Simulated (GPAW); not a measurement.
# Calculated records

```cif
data_snse2
_symmetry_space_group_name_H-M 'P 1'
_symmetry_Int_Tables_number 1
_cell_length_a 3.8110
_cell_length_b 3.8110
_cell_length_c 18.0557
_cell_angle_alpha 90.000
_cell_angle_beta 90.000
_cell_angle_gamma 120.000
_cell_volume 227.10
loop_
_atom_site_label
_atom_site_type_symbol
_atom_site_fract_x
_atom_site_fract_y
_atom_site_fract_z
_atom_site_occupancy
Se1 Se 0.33333 0.66667 0.58762 1
Sn2 Sn 0.00000 0.00000 0.50000 1
Se3 Se 0.66667 0.33333 0.41238 1
_calc_subject 'Monolayer T-SnSe2: surface electronic structure'
_calc_method 'DFT, PBEsol, PAW datasets of GPAW, plane waves, scalar-relativistic'
_calc_program 'GPAW 26.7.0'
_calc_settings_of_one_run 'cutoff 420 eV, 12×12×1 k-mesh, Fermi-Dirac occupations, smearing width 0.02 eV, gpaw pw, DOS method Gaussian, spectral half width 0.05 eV, supercell matrix ([1, 0, 0], [0, 1, 0], [0, 0, 1]), primitive lattice ([3.811, 0.0, 0.0], [-1.9055, 3.300423, 0.0], [0.0, 0.0, 18.055728]) Å, weights of the smooth orbitals' Fourier coefficients, renormalised'
_calc_cost '2 runs, 99 s in all on 4 MPI ranks of Arm Neoverse V1, shared host (the runs of this entry)'
_calc_notes 'Spin–orbit coupling is left out, which matters for the heavy atoms here. The affinity uses the Kohn–Sham gap, which is too small, so the true affinity is lower and the true ionisation potential usually higher.'
_calc_ionisation_potential '6.03 eV'
_calc_electron_affinity_kohn_sham '5.25 eV'
```

[Logs are printed without paths, hosts, clocks, repeated set-up lines and the standing remarks that a program may print on its own settings, such as how far it seeks lower states.]

[Hosts, paths, dates, database ids (printed as entryN), source tags and the programs' standing remarks are cut or masked in the printed files.]

[Maps of the electrostatic potential energy from the unnamed code leave out the sawtooth potential of an applied field or a dipole correction, so their vacuum need not be flat; work functions include it.]
